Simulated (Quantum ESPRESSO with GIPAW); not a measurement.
# Solid-state NMR of KSbF6 by GIPAW, part 2 of 2

Aim: the magnetic shielding of every site in KSbF6.

Quantum ESPRESSO with GIPAW; PBEsol.

So far. Step 2 (Ground state): It converged in 13 cycles to an estimated accuracy of 2e-11 Ry, on 3 irreducible k-points.

### Step 3. GIPAW: job nmr

Level of this step: DFT, PBEsol, plane-wave PAW (pslibrary 1.0.0 recipes), scalar-relativistic, GIPAW shieldings (Quantum ESPRESSO with GIPAW).

A uniform field breaks periodicity, so gipaw.x applies it as a wave of small q and takes the limit. It solves for the first-order states, builds the induced current and gets the field at each nucleus by Biot–Savart; the PAW spheres add what the smooth waves miss near the nuclei. pawproj makes the reconstruction use the PAW data sets' own projectors.

nmr.in reads:

```
&inputgipaw
  job = 'nmr'
  prefix = 'x'
  tmp_dir = './tmp/'
  restart_mode = 'from_scratch'
  verbosity = 'low'
  q_gipaw = 0.01
  spline_ps = .true.
  conv_threshold = 1.0d-11
  use_nmr_macroscopic_shape = .false.
  pawproj(1) = .true.
  pawproj(2) = .true.
  pawproj(3) = .true.
/
```

Started as:

```bash
mpirun -np 4 gipaw.x -in nmr.in > nmr.out
```

Output:

```text
[banner, memory and clock lines left out]
[a note of our patched build left out]

     Parallelizing q-star over 1 images

     IMPORTANT: XC functional enforced from input :
     Exchange-correlation= PBESOL
                           (   1   4  10   8   0   0   0)
     Any further DFT definition will be discarded
     Please, verify this is what you really want

     In Sb.pbesol-n-kjpaw_psl.1.0.0-gipaw.UPF the largest augmentation function (projectors 2 and 5, L = 2) is 10.5 times
     as large as its charge; the limit is 4.5
     Functions over the limit replaced by smooth ones with the moment of the charge, as in the saved run: 1

     Check: negative core charge=   -0.000002
[...]
projs nearly linearly dependent: l=0  n1,n2= 1, 2  s=  0.99583929
[...]
alpha_pv=     49.2796 eV

     spline_ps is .false., expect some extrapolation errors

     q-space interpolation up to    66.00 Rydberg

     GIPAW job: nmr
     NMR macroscopic correction: no
[...]
Computing the magnetic susceptibility     isolve=0    ethr=  0.1000E-10
     Starting from scratch
     k-point #    1 of     3      pool #  1    cpu time:       2.3
[...]
End of magnetic susceptibility calculation

     f-sum rule (1st term):
           -98.1118          0.0000          0.0000
             0.0000        -98.1118          0.0000
             0.0000          0.0000        -98.1102

     f-sum rule (2nd term):
            -4.6988          0.0000          0.0000
             0.0000         -4.6988          0.0000
             0.0000          0.0000         -4.7000

     f-sum rule (should be  -102.7784):
          -102.8105          0.0000          0.0000
             0.0000       -102.8105          0.0000
             0.0000          0.0000       -102.8102

[... susceptibilities left out ...]
     Contributions to the NMR chemical shifts: -------------------------------

     Macroscopic shape contribution in ppm:                    0.00
             0.0000          0.0000          0.0000
             0.0000          0.0000          0.0000
             0.0000          0.0000          0.0000

     Core contribution in ppm:

     Atom  1  Sb  pos: (  0.000000  0.000000  0.935383)  core sigma:        5410.39
     Atom  2  Sb  pos: (  0.000000  0.000000  0.000000)  core sigma:        5410.39
     Atom  3  K   pos: (  0.500000  0.500000  0.467692)  core sigma:        1192.38
     Atom  4  K   pos: (  0.500000  0.500000  1.403075)  core sigma:        1192.38
     Atom  5  F   pos: (  0.738458  0.738458  0.000000)  core sigma:         305.83
     Atom  6  F   pos: (  0.815146  0.184854  1.611752)  core sigma:         305.83
     Atom  7  F   pos: (  0.184854  0.815146  0.259014)  core sigma:         305.83
     Atom  8  F   pos: (  0.184854  0.184854  1.194398)  core sigma:         305.83
     Atom  9  F   pos: (  0.738458  0.261542  0.935383)  core sigma:         305.83
     Atom 10  F   pos: (  0.261542  0.261542  0.000000)  core sigma:         305.83
     Atom 11  F   pos: (  0.815146  0.815146  1.194398)  core sigma:         305.83
     Atom 12  F   pos: (  0.184854  0.815146  1.611752)  core sigma:         305.83
     Atom 13  F   pos: (  0.184854  0.184854  0.676369)  core sigma:         305.83
     Atom 14  F   pos: (  0.261542  0.738458  0.935383)  core sigma:         305.83
     Atom 15  F   pos: (  0.815146  0.815146  0.676369)  core sigma:         305.83
     Atom 16  F   pos: (  0.815146  0.184854  0.259014)  core sigma:         305.83

     Bare contribution in ppm:

     Atom  1  Sb  pos: (  0.000000  0.000000  0.935383)  bare sigma:          -9.75
[...]
Atom  2  Sb  pos: (  0.000000  0.000000  0.000000)  bare sigma:          -9.75
[...]
Atom  3  K   pos: (  0.500000  0.500000  0.467692)  bare sigma:         125.61
[...]
Atom  4  K   pos: (  0.500000  0.500000  1.403075)  bare sigma:         125.61
[...]
Atom  5  F   pos: (  0.738458  0.738458  0.000000)  bare sigma:          77.32
[...]
Atom  6  F   pos: (  0.815146  0.184854  1.611752)  bare sigma:          75.99
[...]
Atom  7  F   pos: (  0.184854  0.815146  0.259014)  bare sigma:          75.99
[...]
Atom  8  F   pos: (  0.184854  0.184854  1.194398)  bare sigma:          75.99
[...]
Atom  9  F   pos: (  0.738458  0.261542  0.935383)  bare sigma:          77.32
[...]
Atom 10  F   pos: (  0.261542  0.261542  0.000000)  bare sigma:          77.32
[...]
Atom 11  F   pos: (  0.815146  0.815146  1.194398)  bare sigma:          75.99
[...]
Atom 12  F   pos: (  0.184854  0.815146  1.611752)  bare sigma:          75.99
[...]
Atom 13  F   pos: (  0.184854  0.184854  0.676369)  bare sigma:          75.99
[...]
Atom 14  F   pos: (  0.261542  0.738458  0.935383)  bare sigma:          77.32
[...]
Atom 15  F   pos: (  0.815146  0.815146  0.676369)  bare sigma:          75.99
[...]
Atom 16  F   pos: (  0.815146  0.184854  0.259014)  bare sigma:          75.99
[...]
Atom  1  Sb  pos: (  0.000000  0.000000  0.935383)  para_oo sigma:         -24.20
[...]
Atom  2  Sb  pos: (  0.000000  0.000000  0.000000)  para_oo sigma:         -24.20
[...]
Atom  3  K   pos: (  0.500000  0.500000  0.467692)  para_oo sigma:          -1.38
[...]
Atom  4  K   pos: (  0.500000  0.500000  1.403075)  para_oo sigma:          -1.38
[...]
Atom  5  F   pos: (  0.738458  0.738458  0.000000)  para_oo sigma:          -3.88
[...]
Atom  6  F   pos: (  0.815146  0.184854  1.611752)  para_oo sigma:          -3.93
[...]
Atom  7  F   pos: (  0.184854  0.815146  0.259014)  para_oo sigma:          -3.93
[...]
Atom  8  F   pos: (  0.184854  0.184854  1.194398)  para_oo sigma:          -3.93
[...]
Atom  9  F   pos: (  0.738458  0.261542  0.935383)  para_oo sigma:          -3.88
[...]
Atom 10  F   pos: (  0.261542  0.261542  0.000000)  para_oo sigma:          -3.88
[...]
Atom 11  F   pos: (  0.815146  0.815146  1.194398)  para_oo sigma:          -3.93
[...]
Atom 12  F   pos: (  0.184854  0.815146  1.611752)  para_oo sigma:          -3.93
[...]
Atom 13  F   pos: (  0.184854  0.184854  0.676369)  para_oo sigma:          -3.93
[...]
Atom 14  F   pos: (  0.261542  0.738458  0.935383)  para_oo sigma:          -3.88
[...]
Atom 15  F   pos: (  0.815146  0.815146  0.676369)  para_oo sigma:          -3.93
[...]
Atom 16  F   pos: (  0.815146  0.184854  0.259014)  para_oo sigma:          -3.93
[...]
Paramagnetic US L_R Q_R contribution in ppm:

     Atom  1  Sb  pos: (  0.000000  0.000000  0.935383)  para_lq sigma:         418.03
[...]
Atom  2  Sb  pos: (  0.000000  0.000000  0.000000)  para_lq sigma:         418.03
[...]
Atom  3  K   pos: (  0.500000  0.500000  0.467692)  para_lq sigma:         104.38
[...]
Atom  4  K   pos: (  0.500000  0.500000  1.403075)  para_lq sigma:         104.38
[...]
Atom  5  F   pos: (  0.738458  0.738458  0.000000)  para_lq sigma:        -340.90
[...]
Atom  6  F   pos: (  0.815146  0.184854  1.611752)  para_lq sigma:        -339.24
[...]
Atom  7  F   pos: (  0.184854  0.815146  0.259014)  para_lq sigma:        -339.24
[...]
Atom  8  F   pos: (  0.184854  0.184854  1.194398)  para_lq sigma:        -339.24
[...]
Atom  9  F   pos: (  0.738458  0.261542  0.935383)  para_lq sigma:        -340.90
[...]
Atom 10  F   pos: (  0.261542  0.261542  0.000000)  para_lq sigma:        -340.90
[...]
Atom 11  F   pos: (  0.815146  0.815146  1.194398)  para_lq sigma:        -339.24
[...]
Atom 12  F   pos: (  0.184854  0.815146  1.611752)  para_lq sigma:        -339.24
[...]
Atom 13  F   pos: (  0.184854  0.184854  0.676369)  para_lq sigma:        -339.24
[...]
Atom 14  F   pos: (  0.261542  0.738458  0.935383)  para_lq sigma:        -340.90
[...]
Atom 15  F   pos: (  0.815146  0.815146  0.676369)  para_lq sigma:        -339.24
[...]
Atom 16  F   pos: (  0.815146  0.184854  0.259014)  para_lq sigma:        -339.24
[...]
Total NMR chemical shifts in ppm: ---------------------------------------
     (adopting the Simpson convention for anisotropy and asymmetry)-----------

     Atom  1  Sb  pos: (  0.000000  0.000000  0.935383)  Total sigma:        2697.11
          2701.3562         -6.9054         -0.0000
            -6.9054       2701.3562         -0.0000
            -0.0000          0.0000       2688.6212

     Sb      1    anisotropy:     16.73    eta:    0.5228
[...]
Atom  2  Sb  pos: (  0.000000  0.000000  0.000000)  Total sigma:        2697.11
[... its tensor is left out ...]
     Atom  3  K   pos: (  0.500000  0.500000  0.467692)  Total sigma:        1229.18
          1231.8097          0.0000         -0.0000
             0.0000       1231.8097         -0.0000
            -0.0000         -0.0000       1223.9182

     K       3    anisotropy:     -7.89    eta:    0.0000
[...]
Atom  4  K   pos: (  0.500000  0.500000  1.403075)  Total sigma:        1229.18
[... its tensor is left out ...]
     Atom  5  F   pos: (  0.738458  0.738458  0.000000)  Total sigma:         217.22
           257.8336        121.4003          0.0000
           121.4003        257.8336         -0.0000
            -0.0000         -0.0000        136.0064

     F       5    anisotropy:    243.01    eta:    0.0026
[...]
Atom  6  F   pos: (  0.815146  0.184854  1.611752)  Total sigma:         209.57
           190.8934        -70.2980         88.5075
           -70.2980        190.8934        -88.5075
            85.5903        -85.5903        246.9355

     F       6    anisotropy:    251.70    eta:    0.0605
[...]
Atom  7  F   pos: (  0.184854  0.815146  0.259014)  Total sigma:         209.57
[... its tensor is left out ...]
     Atom  8  F   pos: (  0.184854  0.184854  1.194398)  Total sigma:         209.57
[... its tensor is left out ...]
     Atom  9  F   pos: (  0.738458  0.261542  0.935383)  Total sigma:         217.22
[... its tensor is left out ...]
     Atom 10  F   pos: (  0.261542  0.261542  0.000000)  Total sigma:         217.22
[... its tensor is left out ...]
     Atom 11  F   pos: (  0.815146  0.815146  1.194398)  Total sigma:         209.57
[... its tensor is left out ...]
     Atom 12  F   pos: (  0.184854  0.815146  1.611752)  Total sigma:         209.57
[... its tensor is left out ...]
     Atom 13  F   pos: (  0.184854  0.184854  0.676369)  Total sigma:         209.57
[... its tensor is left out ...]
     Atom 14  F   pos: (  0.261542  0.738458  0.935383)  Total sigma:         217.22
[... its tensor is left out ...]
     Atom 15  F   pos: (  0.815146  0.815146  0.676369)  Total sigma:         209.57
[... its tensor is left out ...]
     Atom 16  F   pos: (  0.815146  0.184854  0.259014)  Total sigma:         209.57
[... its tensor is left out ...]
```

The job ended after 5.3 min (4 MPI ranks of Arm Neoverse V1, shared host; peak memory 0.81 GiB).

The f-sum rule is met to 0.032 of 102.8 (0.03 %). Converged shieldings require that this miss be small, but a small miss does not prove them. This build smooths some augmentation functions of the files as it reads them, which, it says, moves results; by how much was not measured here.

From the symmetric part of each tensor, with principal values σ11 ≤ σ22 ≤ σ33: σ_iso is their mean, the span is σ33 − σ11 and the skew 3(σ_iso − σ22)/span. (gipaw.x prints an anisotropy in another convention.)

```tsv
site	atom no.	atoms in cell	σ_iso (ppm)	span (ppm)	skew
Sb	1	2	2697	20	0.41
K	3	2	1229.2	7.9	-1.00
F(1)	5	4	217.2	243.2	1.00
F(2)	6	8	209.6	256.8	0.92
```

The macroscopic shape term is switched off. For a spherical sample the valence susceptibility of this run would add about 7 ppm to every site, a rough estimate, since the susceptibility converges slowly and lacks part of the PAW terms. Differences within the crystal don't depend on it, but shieldings of different compounds can't be compared to better than a few ppm without it.

An axis of order three or more runs through K, so two principal values coincide and the skew is ±1. In this run the largest span is that of F(2) (site symmetry m), with principal values 120.6, 130.8 and 377.4 ppm. On F(1) the most shielded direction lies along its short bond to Sb: a field along the bond can't mix the bonding orbital with those across it, so the paramagnetic term is smallest there. On F(2) the most shielded direction lies along its short bond to Sb: a field along the bond can't mix the bonding orbital with those across it, so the paramagnetic term is smallest there.

39K and 121Sb also have a quadrupolar coupling here. It is not given: on PAW files the efg job of this gipaw.x leaves out the augmentation charge of neighbouring atoms and can miss by tens of per cent.

### Step 4. From shieldings to shifts

Covalently bonded atoms count as neighbours within 1.18 times the sum of their radii. Otherwise a cation's neighbours lie within 1.2 times its shortest bond (1.3 for large cations, each anion's radius taken off where they differ), and an anion's are the cations that count it.

```tsv
site	atom no.	atoms in cell	surroundings	bonds (Å)	σ_iso (ppm)
Sb	1	2	SbF6	1.91 to 1.92	2697
K	3	2	KF8	2.55 to 2.99	1229.2
F(1)	5	4	bound to SbK2	1.92 to 2.99	217.2
F(2)	6	8	bound to SbK	1.91 to 2.55	209.6
```

By surroundings the F shieldings are 2-coordinate: 209.6; 3-coordinate: 217.2 ppm.

Simulated spectrum: 19F MAS at 60 kHz, 18.8 T (753.5 MHz), lines broadened by 2 ppm; the axis counts ppm from the isotropic position of F(1), as −Δσ; rigid lattice, with dipolar and J couplings left out. Lines over 1.5 % of the strongest (ppm: area): 166.9: 0.04, 159.3: 0.02, 87.3: 0.48, 79.6: 0.23, 7.7: 1.00, 0.0: 0.52, -72.0: 0.25, -79.6: 0.12, -151.6: 0.13, -159.3: 0.06, -231.2: 0.02. Spinning sidebands lie 79.6 ppm apart.

At this broadening the 2 isotropic lines are resolved; in a real sample the residual dipolar coupling among these abundant spins may hide that.

### Step 5. What came out

```yaml
19f_shielding_without_shape_term: 209.6, 217.2 ppm
39k_shielding_without_shape_term: 1229.2 ppm
121sb_shielding_without_shape_term: 2697 ppm
```

19F has 2 sites, in the ratio 2:1: F(2) (bound to SbK) at a shielding of 209.6 and F(1) (bound to SbK2) at a shielding of 217.2 ppm, shape term left out. A shift needs a reference, δ = σ_ref − σ, fixed on measured compounds; for 19F of this kind at this level too few were at hand, or they scattered too widely about a line, so none is given. No sound run at another cutoff or mesh is at hand, so convergence rests on the f-sum rule and on experience with these files. Spin-orbit coupling is missing, which matters for Sb and for the light atoms bound to such centres. The scalar-relativistic files are used with non-relativistic response operators, which weighs most on the heavy atoms' own shieldings. Groups such as SbF6 often reorient fast at room temperature, which averages anisotropies and couplings that this rigid-lattice calculation keeps whole. This build of gipaw.x prints that it is not audited and that its numbers are no references by themselves. It also reports spline_ps as false although the input sets it; why was not traced.

[Banner, clock, file and message-heading lines were taken out of the pw.x and gipaw.x logs.]

[Logs are printed without paths, hosts, clocks, repeated set-up lines and the standing remarks that a program may print on its own settings, such as how far it seeks lower states.]

[Hosts, paths, dates, database ids (printed as entryN), source tags and the programs' standing remarks are cut or masked in the printed files.]

[Where no reference line passes its bar on scatter, no shift is given, so a measured shift of this compound may stand uncompared.]

[This study's Quantum ESPRESSO runs used a patched development version (8.0dev).]
